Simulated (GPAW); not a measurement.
# Fe2As: a ladder in all numerical settings together, part 2 of 2

Wanted: the cheapest choice of all numerical settings together that holds the magnetic results of Fe2As.

GPAW 26.7.0; PBE; plane waves with GPAW's PAW setups, scalar-relativistic.

So far, largest spin moment in the augmentation sphere (μB): step 2 (rung 1 (280 eV, mesh 4×4×2), start ferro ++++) 2.22; step 4 (rung 2 (380 eV, mesh 6×6×6), start ferro ++++) 2.30; step 5 (rung 2 (380 eV, mesh 6×6×6), start antiferro ++--) 2.43; step 6 (rung 3 (500 eV, mesh 6×6×6), start ferro ++++) 2.32.

The database entry behind the starting cell is an old determination (1935), so it need not match the best structure at ambient conditions.

**7. Rung 3 (500 eV, mesh 6×6×6), start antiferro ++--**

order2.py reads:

```python
import json
import numpy as np
from ase import Atoms
from ase.parallel import paropen, parprint
from gpaw import GPAW

atoms = Atoms(['Fe', 'Fe', 'Fe', 'Fe', 'As', 'As'],
    cell=[[3.627, 0.0, 0.0],
         [0.0, 3.627, 0.0],
         [0.0, 0.0, 5.973]],
    scaled_positions=[[0.0, 0.0, 0.0],
         [0.5, 0.5, 0.0],
         [0.0, 0.5, 0.33],
         [0.5, 0.0, 0.67],
         [0.0, 0.5, 0.735],
         [0.5, 0.0, 0.265]],
    pbc=True,
    magmoms=[2.8, 2.8, -2.8, -2.8, 0.0, 0.0])
atoms.calc = GPAW(mode={'name': 'pw', 'ecut': 500},
    xc='PBE',
    kpts={'size': (6, 6, 6), 'gamma': True},
    occupations={'name': 'fermi-dirac', 'width': 0.1},
    convergence={'density': 1e-05, 'energy': 1e-05},
    maxiter=200,
    symmetry={'tolerance': 1e-4},
    txt='order2.txt')
e = atoms.get_potential_energy(force_consistent=True)
res = {'free_energy': e, 'energy_sigma0': atoms.get_potential_energy(), 'fermi_energy': atoms.calc.get_fermi_level()}
res['moments'] = atoms.get_magnetic_moments().tolist()
res['total'] = atoms.get_magnetic_moment()
parprint('site moments (muB):', np.round(res['moments'], 3))
parprint(f"total moment: {res['total']:.3f} muB")
parprint(f'free energy: {e:.6f} eV')
atoms.calc.write('order2.gpw')
with paropen('results.json', 'w') as f:
    json.dump(res, f)
```

On the command line:

```
> OMP_NUM_THREADS=1 mpirun -n 2 gpaw python order2.py > order2.log
```

Numbers of over 12 decimals in the logs are rounded to 6 here.

The log of the run:

```text
site moments (muB): [ 0.635  0.635 -2.465 -2.465 -0.01  -0.01 ]
total moment: -3.709 muB
free energy: -45.617548 eV

--- order2.txt ---
Input parameters:
  mode=PW(ecut=500),
  convergence={'density': 1e-05, 'energy': 1e-05},
  kpts=MonkhorstPack(size=(6, 6, 6), gamma=True),
  maxiter=200,
  occupations=Occupations(name='fermi-dirac', width=0.1),
  symmetry=Symmetry(tolerance=0.0001),
  xc=XC(name='PBE')

[...]
|         15 |         9.923 |     0.991 |         8.009 |     1.000 |
|         16 |        10.064 |     0.965 |         8.203 |     1.000 |
[...]
|         26 |        12.692 |     0.000 |        12.568 |     0.000 |
|         27 |        12.854 |     0.000 |        12.951 |     0.000 |
|         28 |        12.934 |     0.000 |        12.951 |     0.000 |
|         29 |        15.013 |     0.000 |        15.116 |     0.000 |

No gap
No difference between direct/indirect transitions

[key lines of the parts left out:]
Free energy:     -45.617548
Converged in 32 steps
dipole moment: (-29.534406, -29.534406, -29.057741)  # |e|*Ang
Fermi level: 10.397
```

The job ended after 92 s (2 MPI ranks of Arm Neoverse V2, shared host; peak memory 0.47 GiB).

Read from the output:

```
magnetization  : -3.709 μB
final state    : ferrimagnetic
largest moment : 2.465 μB
```

This start lies +37.5 meV a seeded atom from the first, a change of +5.9 meV since rung 2; its largest moment is 2.47 μB.

**8. Rung 4 (700 eV, mesh 10×10×6), start ferro ++++**

order1.py reads:

```python
import json
import numpy as np
from ase import Atoms
from ase.parallel import paropen, parprint
from gpaw import GPAW

atoms = Atoms(['Fe', 'Fe', 'Fe', 'Fe', 'As', 'As'],
    cell=[[3.627, 0.0, 0.0],
         [0.0, 3.627, 0.0],
         [0.0, 0.0, 5.973]],
    scaled_positions=[[0.0, 0.0, 0.0],
         [0.5, 0.5, 0.0],
         [0.0, 0.5, 0.33],
         [0.5, 0.0, 0.67],
         [0.0, 0.5, 0.735],
         [0.5, 0.0, 0.265]],
    pbc=True,
    magmoms=[2.8, 2.8, 2.8, 2.8, 0.0, 0.0])
atoms.calc = GPAW(mode={'name': 'pw', 'ecut': 700},
    xc='PBE',
    kpts={'size': (10, 10, 6), 'gamma': True},
    occupations={'name': 'fermi-dirac', 'width': 0.05},
    convergence={'density': 1e-05, 'energy': 1e-05},
    maxiter=200,
    symmetry={'tolerance': 1e-4},
    txt='order1.txt')
e = atoms.get_potential_energy(force_consistent=True)
res = {'free_energy': e, 'energy_sigma0': atoms.get_potential_energy(), 'fermi_energy': atoms.calc.get_fermi_level()}
res['moments'] = atoms.get_magnetic_moments().tolist()
res['total'] = atoms.get_magnetic_moment()
parprint('site moments (muB):', np.round(res['moments'], 3))
parprint(f"total moment: {res['total']:.3f} muB")
parprint(f'free energy: {e:.6f} eV')
atoms.calc.write('order1.gpw')
with paropen('results.json', 'w') as f:
    json.dump(res, f)
```

On the command line:

```
> OMP_NUM_THREADS=1 mpirun -n 2 gpaw python order1.py > order1.log
```

The log of the run:

```text
site moments (muB): [ 1.04   1.04   2.331  2.331 -0.05  -0.05 ]
total moment: 6.628 muB
free energy: -45.763466 eV

--- order1.txt ---
Input parameters:
  mode=PW(ecut=700),
  convergence={'density': 1e-05, 'energy': 1e-05},
  kpts=MonkhorstPack(size=(10, 10, 6), gamma=True),
  maxiter=200,
  occupations=Occupations(name='fermi-dirac', width=0.05),
  symmetry=Symmetry(tolerance=0.0001),
  xc=XC(name='PBE')

[...]
|         16 |         8.111 |     1.000 |        10.353 |     0.782 |
[...]
|         25 |        11.667 |     0.000 |        12.824 |     0.000 |
|         26 |        12.568 |     0.000 |        12.965 |     0.000 |
|         27 |        12.568 |     0.000 |        12.984 |     0.000 |
|        ... |               |           |               |           |
|         35 |        19.662 |     0.000 |        20.222 |     0.000 |

No gap
No difference between direct/indirect transitions

[key lines of the parts left out:]
Free energy:     -45.763466
Converged in 23 steps
dipole moment: (-29.527950, -29.527950, -29.043936)  # |e|*Ang
Fermi level: 10.417
```

Elapsed: 5.5 min, on 2 MPI ranks; peak memory 0.83 GiB; 11 min of CPU time.

This step gave:

* magnetization: 6.628 μB
* final state: ferromagnetic
* largest moment: 2.331 μB

The largest moment moves by +0.01 μB from rung 3, at 4.5 times its CPU time.

**9. Rung 4 (700 eV, mesh 10×10×6), start antiferro ++--**

order2.py is the script of step 7 with these lines changed:

```diff
@@ -18,6 +18,6 @@
     magmoms=[2.8, 2.8, -2.8, -2.8, 0.0, 0.0])
-atoms.calc = GPAW(mode={'name': 'pw', 'ecut': 500},
+atoms.calc = GPAW(mode={'name': 'pw', 'ecut': 700},
     xc='PBE',
-    kpts={'size': (6, 6, 6), 'gamma': True},
-    occupations={'name': 'fermi-dirac', 'width': 0.1},
+    kpts={'size': (10, 10, 6), 'gamma': True},
+    occupations={'name': 'fermi-dirac', 'width': 0.05},
     convergence={'density': 1e-05, 'energy': 1e-05},
```

On the command line:

```
> OMP_NUM_THREADS=1 mpirun -n 2 gpaw python order2.py > order2.log
```

The log of the run:

```text
site moments (muB): [ 0.663  0.663 -2.475 -2.475 -0.012 -0.012]
total moment: -3.679 muB
free energy: -45.592385 eV

--- order2.txt ---
Input parameters:
  mode=PW(ecut=700),
  convergence={'density': 1e-05, 'energy': 1e-05},
  kpts=MonkhorstPack(size=(10, 10, 6), gamma=True),
  maxiter=200,
  occupations=Occupations(name='fermi-dirac', width=0.05),
  symmetry=Symmetry(tolerance=0.0001),
  xc=XC(name='PBE')

[...]
|         15 |         9.914 |     1.000 |         8.006 |     1.000 |
|         16 |        10.055 |     0.999 |         8.204 |     1.000 |
[...]
|         26 |        12.682 |     0.000 |        12.567 |     0.000 |
|         27 |        12.857 |     0.000 |        12.959 |     0.000 |
|         28 |        12.936 |     0.000 |        12.959 |     0.000 |
|         29 |        15.009 |     0.000 |        15.114 |     0.000 |

No gap
No difference between direct/indirect transitions

[key lines of the parts left out:]
Free energy:     -45.592385
Converged in 26 steps
dipole moment: (-29.534845, -29.534845, -29.060159)  # |e|*Ang
Fermi level: 10.394
```

Elapsed: 5.1 min, on 2 MPI ranks; peak memory 0.78 GiB.

Read from the output:

- magnetization: -3.679 μB
- final state: ferrimagnetic
- largest moment: 2.475 μB

This start lies +42.8 meV a seeded atom from the first, a change of +5.3 meV since rung 3; its largest moment is 2.48 μB.

**10. Another try**

A slip in the input shows what the program catches and what it lets pass.

run.py reads:

```python
import json
import numpy as np
from ase import Atoms
from ase.parallel import paropen, parprint
from gpaw import GPAW

atoms = Atoms(['Fe', 'Fe', 'Fe', 'Fe', 'As', 'As'],
    cell=[[3.627, 0.0, 0.0],
         [0.0, 3.627, 0.0],
         [0.0, 0.0, 5.973]],
    scaled_positions=[[0.0, 0.0, 0.0],
         [0.5, 0.5, 0.0],
         [0.0, 0.5, 0.33],
         [0.5, 0.0, 0.67],
         [0.0, 0.5, 0.735],
         [0.5, 0.0, 0.265]],
    pbc=True,
    magmoms=[2.8, 2.8, 2.8, 2.8, 0.0, 0.0])
atoms.calc = GPAW(mode={'name': 'pw', 'ecut': 550},
    xc='PBE',
    kpts={'size': (10, 10, 6), 'gamma': True},
    occupations={'name': 'fermi-dirac', 'width': 0.3},
    convergence={'density': 1e-14, 'energy': 1e-05},
    maxiter=75,
    symmetry={'tolerance': 1e-4},
    txt='run.txt')
e = atoms.get_potential_energy(force_consistent=True)
res = {'free_energy': e, 'energy_sigma0': atoms.get_potential_energy(), 'fermi_energy': atoms.calc.get_fermi_level()}
res['moments'] = atoms.get_magnetic_moments().tolist()
res['total'] = atoms.get_magnetic_moment()
parprint('site moments (muB):', np.round(res['moments'], 3))
parprint(f"total moment: {res['total']:.3f} muB")
parprint(f'free energy: {e:.6f} eV')
atoms.calc.write('run.gpw')
with paropen('results.json', 'w') as f:
    json.dump(res, f)
```

On the command line:

```
> OMP_NUM_THREADS=1 mpirun -n 2 gpaw python run.py > run.log
```

The log of the run:

```text
Input parameters:
  mode=PW(ecut=550),
  convergence={'density': 1e-14, 'energy': 1e-05},
  kpts=MonkhorstPack(size=(10, 10, 6), gamma=True),
  maxiter=75,
  occupations=Occupations(name='fermi-dirac', width=0.3),
  symmetry=Symmetry(tolerance=0.0001),
  xc=XC(name='PBE')

Diagonalizing LCAO Hamiltonian
Converting LCAO to pw mode
   .--------.
  /|        |
 * |        |
 |As        |
 | | Fe     |
 | |        |
 |Fe        |
 | .-As-----.
 |/   Fe   /
 Fe-------*

Atoms  # Å, Bohr magnetons
|   | symbol |        x |        y |        z |    initial magnetic moments |
|---|--------|----------|----------|----------|-----------------------------|
| 0 |     Fe | 0.000000 | 0.000000 | 0.000000 | ( 0.0000,  0.0000,  2.8000) |
| 1 |     Fe | 1.813500 | 1.813500 | 0.000000 | ( 0.0000,  0.0000,  2.8000) |
| 2 |     Fe | 0.000000 | 1.813500 | 1.971090 | ( 0.0000,  0.0000,  2.8000) |
| 3 |     Fe | 1.813500 | 0.000000 | 4.001910 | ( 0.0000,  0.0000,  2.8000) |
| 4 |     As | 0.000000 | 1.813500 | 4.390155 | ( 0.0000,  0.0000,  0.0000) |
| 5 |     As | 1.813500 | 0.000000 | 1.582845 | ( 0.0000,  0.0000,  0.0000) |

Number of symmetries: 8

BZ-sampling:
  Number of BZ points: 600
  Number of IBZ points: 84

  Monkhorst-Pack size: [10, 10, 6]
  Monkhorst-Pack shift: [0.05, 0.05, 0.083333]

Plane wave coefficients: 2344
Cutoff: 550.0 eV

Spin-components: 2 (collinear spins)
Bands:           36
Projectors:      34
Spin-degeneracy: 1
Datatype:        complex128

Parallelization:
  kpt:    2
  domain: 1
  band:   1

Density:
  Valence electrons: 42.0
  Components: 2
  Grid points: [20 20 35]
  Charge: 0.0  # |e|

Potential:
  Grid points: [20 20 35]

[... setups left out ...]
Reference energy: -261483.765600  # eV

convergence criteria:
- Maximum integral of absolute [dens]ity change: 1e-14 electrons / valence electron
- Maximum [total energy] change in last 3 cyles: 1e-05 eV / valence electron
- Maximum integral of absolute [eigenst]ate change: 4e-08 eV^2 / valence electron
maximum number of iterations: 75

SCF iterations
|iter     |      energy | eigst |  dens |  magmom |
|---------|-------------|-------|-------|---------|
|iter:   1|       0s |  -46.112251 | +0.42 |       | +11.2165|
|iter:   2|       8s |  -45.654543 | -1.48 | -0.81 | +11.0671|
|iter:   3|      17s |  -45.443688 | -2.24 | -0.87 | +10.8971|
|iter:   4|      26s |  -45.314442 | -1.91 | -0.97 | +10.4810|
|iter:   5|      34s |  -45.417228 | -2.32 | -1.10 |  +9.7987|
|iter:   6|      43s |  -45.534751 | -2.68 | -1.26 |  +9.0329|
|iter:   7|      51s |  -45.626265 | -2.85 | -1.45 |  +8.0814|
|iter:   8|      60s |  -45.643180 | -2.94 | -1.65 |  +7.1591|
|iter:   9|      68s |  -45.654178 | -2.93 | -1.84 |  +6.5364|
|iter:  10|      77s |  -45.643182 | -2.98 | -1.80 |  +6.3673|
[... 17 iterations left out ...]
|iter:  28|     185s |  -45.643563c|-10.90c| -7.67 |  +6.3692|
|iter:  29|     189s |  -45.643563c|-11.24c| -7.56 |  +6.3692|
|iter:  30|     193s |  -45.643563c|-11.42c| -7.94 |  +6.3692|
|iter:  31|     197s |  -45.643563c|-11.66c| -7.73 |  +6.3692|
|iter:  32|     201s |  -45.643563c|-11.88c| -8.29 |  +6.3692|
|iter:  33|     205s |  -45.643563c|-12.07c| -8.07 |  +6.3692|
|iter:  34|     209s |  -45.643563c|-12.35c| -8.07 |  +6.3692|
|iter:  35|     213s |  -45.643563c|-12.58c| -8.43 |  +6.3692|
|iter:  36|     217s |  -45.643563c|-12.79c| -8.32 |  +6.3692|
|iter:  37|     220s |  -45.643563c|-13.03c| -8.51 |  +6.3692|
```

The job ended after 4 min (2 MPI ranks; peak memory 0.66 GiB).

The run was cut off at its time limit.

The fault put into the input: a threshold that can't be met.

The threshold lies under the numerical noise.

**11. Side by side**

Ladder, by row:

| rung | cutoff (eV) | mesh | smearing (eV) | state from the first start | state from the second start | second less first (meV a seeded atom) | moment, first (μB) | moment, second (μB) | CPU time (s) |
| --- | --- | --- | --- | --- | --- | --- | --- | --- | --- |
| 2 | 380 | 6x6x6 | 0.15 | ferromagnetic | ferrimagnetic | 31.58 | 2.297 | 2.433 | 294.4 |
| 3 | 500 | 6x6x6 | 0.1 | ferromagnetic | ferrimagnetic | 37.47 | 2.323 | 2.465 | 328.1 |
| 4 | 700 | 10x10x6 | 0.05 | ferromagnetic | ferrimagnetic | 42.77 | 2.331 | 2.475 | 1268 |

**12. Results**

```json
{
 "range of the moment in the table, first start": "2.30 to 2.33 μB",
 "range of CPU time": "4.9 min to 21 min",
 "range of the energy difference": "31.6 to 42.8 meV a seeded atom"
}
```

In words: Only the last rung can serve as the reference, and the rung before it is still 5.3 meV away, so convergence is not shown. The first start ends lower on every rung of the table; whether functional and cell give the true order is another question. Rung 1 gave no pair of finished runs and is missing from the table.

[Logs and program files are shortened in this print: banners, set-up blocks, solver, clock and traceback lines can be left out without a mark of their own.]

[Logs are printed without paths, hosts, clocks, repeated set-up lines and the standing remarks that a program may print on its own settings, such as how far it seeks lower states.]

[Hosts, paths, dates, database ids (printed as entryN), source tags and the programs' standing remarks are cut or masked in the printed files.]

[Where a cell is said to come from a database of computed structures, the database is the Materials Project.]
